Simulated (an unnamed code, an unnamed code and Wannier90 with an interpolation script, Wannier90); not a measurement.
# G0W0 band structure of InAs (F-43m), part 2 of 3

Wanted: quasiparticle gap and band widths of InAs (F-43m) over the whole zone.

unnamed code; r2SCAN, Wannier functions and G0W0, plane waves, PAW. Known limits of the many-body steps: not at the basis limit; screening runs away on this mesh; no spin-orbit coupling; coarse k mesh.

So far. Step 2 (r2SCAN bands): The gap is direct, at Γ.

The database entry behind the starting cell differs from later determinations by our own check (about 0.4 % short), so it need not match the best structure at ambient conditions.

**4. Wannier functions by Wannier90 (As:4p In:5s In:5p) on 12×12×12**

Localised functions give a small Hamiltonian that interpolates between mesh points at no cost.

This step: maximally localised Wannier functions from the overlaps of r2SCAN states (plane waves, PAW).

w.win

```
num_iter = 1200
conv_tol = 1.0e-8
conv_window = 5
dis_num_iter = 4000
dis_conv_tol = 1.0e-8
dis_mix_ratio = 0.7
write_hr = true
use_ws_distance = false
num_print_cycles = 50
! dft wannier90 interface
! projections by site (counted from 0) and shell: 1 4P, 0 5S, 0 5P
! states of the run's bands (counted from 1): 1-22
num_bands = 22
num_wann  = 7
dis_win_min = 1.59
dis_win_max = 18.77
dis_froz_min = 1.59
dis_froz_max = 10.97
guiding_centres = true

begin unit_cell_cart
Ang
                      0.0                    3.018                    3.018
                    3.018                      0.0                    3.018
                    3.018                    3.018                      0.0
end unit_cell_cart

begin atoms_frac
In                       0.0                      0.0                      0.0
As                      0.75                     0.75                     0.75
end atoms_frac

mp_grid = 12 12 12

[... the mesh's points ...]
```

Launch:

```console
$ OMP_NUM_THREADS=1 mpirun -n 8 wannier90.x w > wannier90.x.log
```

The log of the run:

```text
TEM
                                    ------

                              Lattice Vectors (Ang)
                    a_1     0.000000   3.018000   3.018000
                    a_2     3.018000   0.000000   3.018000
                    a_3     3.018000   3.018000   0.000000

                   Unit Cell Volume:      54.97784  (Ang^3)

                        Reciprocal-Space Vectors (Ang^-1)
                    b_1    -1.040952   1.040952   1.040952
                    b_2     1.040952  -1.040952   1.040952
                    b_3     1.040952   1.040952  -1.040952

 *----------------------------------------------------------------------------*
 |   Site       Fractional Coordinate          Cartesian Coordinate (Ang)     |
 +----------------------------------------------------------------------------+
 | in   1   0.00000   0.00000   0.00000   |    0.00000   0.00000   0.00000    |
 | as   1   0.75000   0.75000   0.75000   |    4.52700   4.52700   4.52700    |
 *----------------------------------------------------------------------------*
                                ------------
                                K-POINT GRID
                                ------------

             Grid size = 12 x 12 x 12      Total points = 1728

 *---------------------------------- MAIN ------------------------------------*
 |  Number of Wannier Functions               :                 7             |
 |  Number of Objective Wannier Functions     :                 7             |
 |  Number of input Bloch states              :                22             |
 |  Output verbosity (1=low, 5=high)          :                 1             |
 |  Timing Level (1=low, 5=high)              :                 1             |
 |  Optimisation (0=memory, 3=speed)          :                 3             |
 |  Length Unit                               :               Ang             |
 |  Post-processing setup (write *.nnkp)      :                 F             |
 |  Using Gamma-only branch of algorithms     :                 F             |
 *----------------------------------------------------------------------------*
 *------------------------------- WANNIERISE ---------------------------------*
 |  Total number of iterations                :              1200             |
 |  Number of CG steps before reset           :                 5             |
 |  Trial step length for line search         :             2.000             |
 |  Convergence tolerence                     :         0.100E-07             |
 |  Convergence window                        :                 5             |
 |  Iterations between writing output         :                50             |
 |  Iterations between backing up to disk     :               100             |
 |  Write r^2_nm to file                      :                 F             |
 |  Write xyz WF centres to file              :                 F             |
 |  Write on-site energies <0n|H|0n> to file  :                 F             |
 |  Use guiding centre to control phases      :                 T             |
 |  Use phases for initial projections        :                 F             |
 |  Iterations before starting guiding centres:                 0             |
 |  Iterations between using guiding centres  :                 1             |
 *----------------------------------------------------------------------------*
 *------------------------------- DISENTANGLE --------------------------------*
 |  Using band disentanglement                :                 T             |
 |  Total number of iterations                :              4000             |
 |  Mixing ratio                              :             0.700             |
 |  Convergence tolerence                     :         1.000E-08             |
 |  Convergence window                        :                 3             |
 *----------------------------------------------------------------------------*
 *-------------------------------- PLOTTING ----------------------------------*
 |  Plotting Hamiltonian in WF basis          :                 T             |
 *----------------------------------------------------------------------------*

 *---------------------------------- K-MESH ----------------------------------*
 +----------------------------------------------------------------------------+
 |                    Distance to Nearest-Neighbour Shells                    |
 |                    ------------------------------------                    |
 |          Shell             Distance (Ang^-1)          Multiplicity         |
 |          -----             -----------------          ------------         |
 |             1                   0.150248                      8            |
 |             2                   0.173492                      6            |
 |             3                   0.245355                     12            |
 |             4                   0.287704                     24            |
 |             5                   0.300497                      8            |
 |             6                   0.346984                      6            |
 |             7                   0.378117                     24            |
 |             8                   0.387940                     24            |
[...]
|                              Energy  Windows                               |
 |                              ---------------                               |
 |                   Outer:    1.59000  to   18.77000  (eV)                   |
 |                   Inner:    1.59000  to   10.97000  (eV)                   |
 +----------------------------------------------------------------------------+
   Number of target bands to extract:    7

                   Unitarised projection of Wannier functions
                   ------------------------------------------
   A_mn = <psi_m|g_n> --> S = A.A^+ --> U = S^-1/2.A
   In dis_project... done
   Using an inner window (linner = T)
   In dis_proj_froz... done

                   Extraction of optimally-connected subspace
                   ------------------------------------------
 +---------------------------------------------------------------------+<-- DIS
 |  Iter     Omega_I(i-1)      Omega_I(i)      Delta (frac.)           |<-- DIS
 +---------------------------------------------------------------------+<-- DIS
       1      25.88686906      23.92778939       8.187E-02              <-- DIS
       2      24.21797606      23.23666594       4.223E-02              <-- DIS
       3      23.40759581      22.83361740       2.514E-02              <-- DIS
      50      21.64941868      21.64883251       2.708E-05              <-- DIS
     100      21.64070913      21.64072819      -8.809E-07              <-- DIS
     150      21.64059083      21.64059488      -1.872E-07              <-- DIS
     200      21.64059224      21.64059277      -2.474E-08              <-- DIS

             <<<      Delta < 1.000E-08  over  3 iterations     >>>
             <<< Disentanglement convergence criteria satisfied >>>

        Final Omega_I    21.64059274 (Ang^2)

 +----------------------------------------------------------------------------+

 Writing checkpoint file w.chk... done

 *------------------------------- WANNIERISE ---------------------------------*
 +--------------------------------------------------------------------+<-- CONV
 | Iter  Delta Spread     RMS Gradient      Spread (Ang^2)            |<-- CONV
 +--------------------------------------------------------------------+<-- CONV

 ------------------------------------------------------------------------------
 Initial State
  WF centre and spread    1  (  4.527000,  4.527000,  4.527000 )     3.06423986
  WF centre and spread    2  (  4.527000,  4.527000,  4.527000 )     3.06423986
  WF centre and spread    3  (  4.527000,  4.527000,  4.527000 )     3.06423986
  WF centre and spread    4  ( -0.000000, -0.000000,  0.000000 )     3.71946086
  WF centre and spread    5  (  0.000000, -0.000000, -0.000000 )     5.19403342
  WF centre and spread    6  (  0.000000,  0.000000, -0.000000 )     5.19403342
  WF centre and spread    7  (  0.000000, -0.000000,  0.000000 )     5.19403342
  Sum of centres and spreads ( 13.581000, 13.581000, 13.581000 )    28.49428071

      0     0.285E+02     0.0000000000       28.4942807098       1.92  <-- CONV
        O_D=      0.3178036 O_OD=      6.5358843 O_TOT=     28.4942807 <-- SPRD
 ------------------------------------------------------------------------------
 Cycle:      1
  WF centre and spread    1  (  4.527000,  4.527000,  4.527000 )     3.00331336
  WF centre and spread    2  (  4.527000,  4.527000,  4.527000 )     3.00331336
  WF centre and spread    3  (  4.527000,  4.527000,  4.527000 )     3.00331336
[...]
Sum of centres and spreads ( 13.581000, 13.581000, 13.581000 )    28.04785022

      1    -0.446E+00     0.2596505376       28.0478502170       1.94  <-- CONV
        O_D=      0.2841358 O_OD=      6.1231216 O_TOT=     28.0478502 <-- SPRD
 Delta: O_D= -0.3366779E-01 O_OD= -0.4127627E+00 O_TOT= -0.4464305E+00 <-- DLTA
 ------------------------------------------------------------------------------
 Cycle:     50
[...]
Sum of centres and spreads ( 13.581000, 13.581000, 13.581000 )    27.52476120

     50    -0.260E-06     0.0003236317       27.5247611955       2.76  <-- CONV
        O_D=      0.3025758 O_OD=      5.5815926 O_TOT=     27.5247612 <-- SPRD
 Delta: O_D= -0.7168357E-06 O_OD=  0.4567936E-06 O_TOT= -0.2600421E-06 <-- DLTA
 ------------------------------------------------------------------------------

             <<<     Delta < 1.000E-08  over  5 iterations     >>>
             <<< Wannierisation convergence criteria satisfied >>>

 Final State
[...]
WF centre and spread    3  (  4.527000,  4.527000,  4.527000 )     2.92583606
  WF centre and spread    4  ( -0.000000,  0.000000,  0.000000 )     3.39676962
  WF centre and spread    5  ( -0.000000, -0.000000, -0.000000 )     5.11682759
  WF centre and spread    6  (  0.000000,  0.000000, -0.000000 )     5.11682759
  WF centre and spread    7  (  0.000000, -0.000000,  0.000000 )     5.11682759
  Sum of centres and spreads ( 13.581000, 13.581000, 13.581000 )    27.52476056

         Spreads (Ang^2)       Omega I      =    21.640592742
        ================       Omega D      =     0.302557504
                               Omega OD     =     5.581610318
    Final Spread (Ang^2)       Omega Total  =    27.524760563
 ------------------------------------------------------------------------------

 Writing checkpoint file w.chk... done

 *---------------------------------------------------------------------------*
 |                               PLOTTING                                    |
 *---------------------------------------------------------------------------*

 All done: wannier90 exiting
```

Hardware: 8 MPI ranks of Arm Neoverse V2, shared host.

This step gave:

- gauge-invariant spread: 21.64 Å²
- diagonal spread: 0.3026 Å²
- off-diagonal spread: 5.582 Å²
- total spread: 27.52 Å²
- disentanglement steps: 224
- r.m.s. interpolation error: 0.003063 eV
- r.m.s. error near the gap: 0.004223 eV

Near the gap the model misses directly solved bands by 4.2 meV r.m.s. and by 38 meV at most in the window tested. This tests the starting bands, not the corrections carried with them.

Wannier functions, by row:

| function | x (Å) | y (Å) | z (Å) | spread (Å²) | nearest atom | distance (Å) |
| --- | --- | --- | --- | --- | --- | --- |
| 1 | 4.527 | 4.527 | 4.527 | 2.926 | As2 | 0 |
| 2 | 4.527 | 4.527 | 4.527 | 2.926 | As2 | 0 |
| 3 | 4.527 | 4.527 | 4.527 | 2.926 | As2 | 0 |
| 4 | 0 | 0 | 0 | 3.397 | In1 | 0 |
| 5 | 0 | 0 | 0 | 5.117 | In1 | 0 |
| 6 | 0 | 0 | 0 | 5.117 | In1 | 0 |
| 7 | 0 | 0 | 0 | 5.117 | In1 | 0 |

Frozen up to 3.28 eV; above it the model need not follow the bands. The electronic bands at the labelled points (eV, zero at the valence-band top):

| point | band 12 | band 13 | band 14 | band 15 | band 16 | band 17 | band 18 |
| --- | --- | --- | --- | --- | --- | --- | --- |
| Γ | 0.00 | 0.00 | 0.00 | 0.28 | 4.28 | 4.28 | 4.28 |
| halfway | -3.68 | -1.47 | -1.47 | 2.58 | 3.16 | 6.75 | 6.75 |
| X | -5.96 | -2.41 | -2.41 | 1.82 | 2.36 | 10.00 | 10.00 |
| halfway | -5.92 | -2.83 | -2.31 | 2.10 | 3.03 | 9.20 | 9.30 |
| U | -5.81 | -3.38 | -2.02 | 2.42 | 4.77 | 7.99 | 8.16 |
| jump to K | -5.81 | -3.38 | -2.02 | 2.42 | 4.77 | 7.99 | 8.16 |
| halfway | -4.10 | -2.08 | -0.60 | 2.75 | 5.00 | 5.22 | 5.68 |
| Γ | 0.00 | 0.00 | 0.00 | 0.28 | 4.28 | 4.28 | 4.28 |
| halfway | -3.71 | -0.59 | -0.59 | 1.63 | 5.05 | 5.05 | 5.73 |
| L | -5.91 | -1.02 | -1.02 | 1.34 | 5.05 | 5.05 | 7.52 |
| halfway | -5.74 | -2.80 | -1.70 | 3.19 | 4.48 | 6.25 | 7.71 |
| W | -5.80 | -3.06 | -2.96 | 4.59 | 4.63 | 5.51 | 8.77 |
| halfway | -5.89 | -2.75 | -2.71 | 2.78 | 3.30 | 7.91 | 9.57 |
| X | -5.96 | -2.41 | -2.41 | 1.82 | 2.36 | 10.00 | 10.00 |

The same for Kohn-Sham, solved directly:

| point | band 12 | band 13 | band 14 | band 15 | band 16 | band 17 | band 18 |
| --- | --- | --- | --- | --- | --- | --- | --- |
| Γ | 0.00 | 0.00 | 0.00 | 0.28 | 4.28 | 4.28 | 4.28 |
| X | -5.96 | -2.41 | -2.41 | 1.82 | 2.36 | 9.88 | 10.00 |
| U | -5.81 | -3.38 | -2.02 | 2.42 | 4.65 | 7.89 | 7.95 |
| K | -5.81 | -3.38 | -2.02 | 2.42 | 4.65 | 7.89 | 7.95 |
| Γ | 0.00 | 0.00 | 0.00 | 0.28 | 4.28 | 4.28 | 4.28 |
| L | -5.91 | -1.02 | -1.02 | 1.34 | 5.05 | 5.05 | 7.30 |
| W | -5.80 | -3.06 | -2.96 | 4.59 | 4.63 | 5.51 | 6.51 |
| X | -5.96 | -2.41 | -2.41 | 1.82 | 2.36 | 9.88 | 10.00 |

The first set of electronic bands as a text plot (rows in eV, shown from -6.0 to 4.3 only):

```
    4.1 |++                           ++                    +
    3.6 |  +            +                              ++   ++
    3.2 |   +++++      +                              +      +
    2.8 |    +++ +++       ++++++                    +        +
    2.4 |   +   +   +++ +++      +                  +         +++
    1.9 |        +++++++          ++               +           ++
    1.5 |  +                        +     +++++++++
    1.1 | +                          +   +
    0.7 |                               +
    0.2 |+                            ++
   -0.2 |***                     **********
   -0.6 | * *                   *   **  *  ***
   -1.1 |    **              ***  **          ******
   -1.5 |  *   *            *    *  *    *         ***
   -1.9 |       **       ***    *                   * **
   -2.3 |   *     *******                 *          *  *      **
   -2.8 |    **        *       *  **       *          *  ******
   -3.2 |               *** ***  *                     *****
   -3.6 |      *           *                *
   -4.0 |                       *
   -4.5 |       *                            *
   -4.9 |        *             *              *
   -5.3 |         **        ***                *
   -5.7 |           ********                    *****************
         Γ           X  U|K            Γ         L        W     X
```

[end of part 2 of 3]

[Paths, hosts, dates, memory and timing lines, banners, echoed tables and standing remarks are left out of the program output.]

[Logs are printed without paths, hosts, clocks, repeated set-up lines and the standing remarks that a program may print on its own settings, such as how far it seeks lower states.]

[Runs of the session that timed out or met a known fault of the program may be left out.]

[Hosts, paths, dates, database ids (printed as entryN), source tags and the programs' standing remarks are cut or masked in the printed files.]
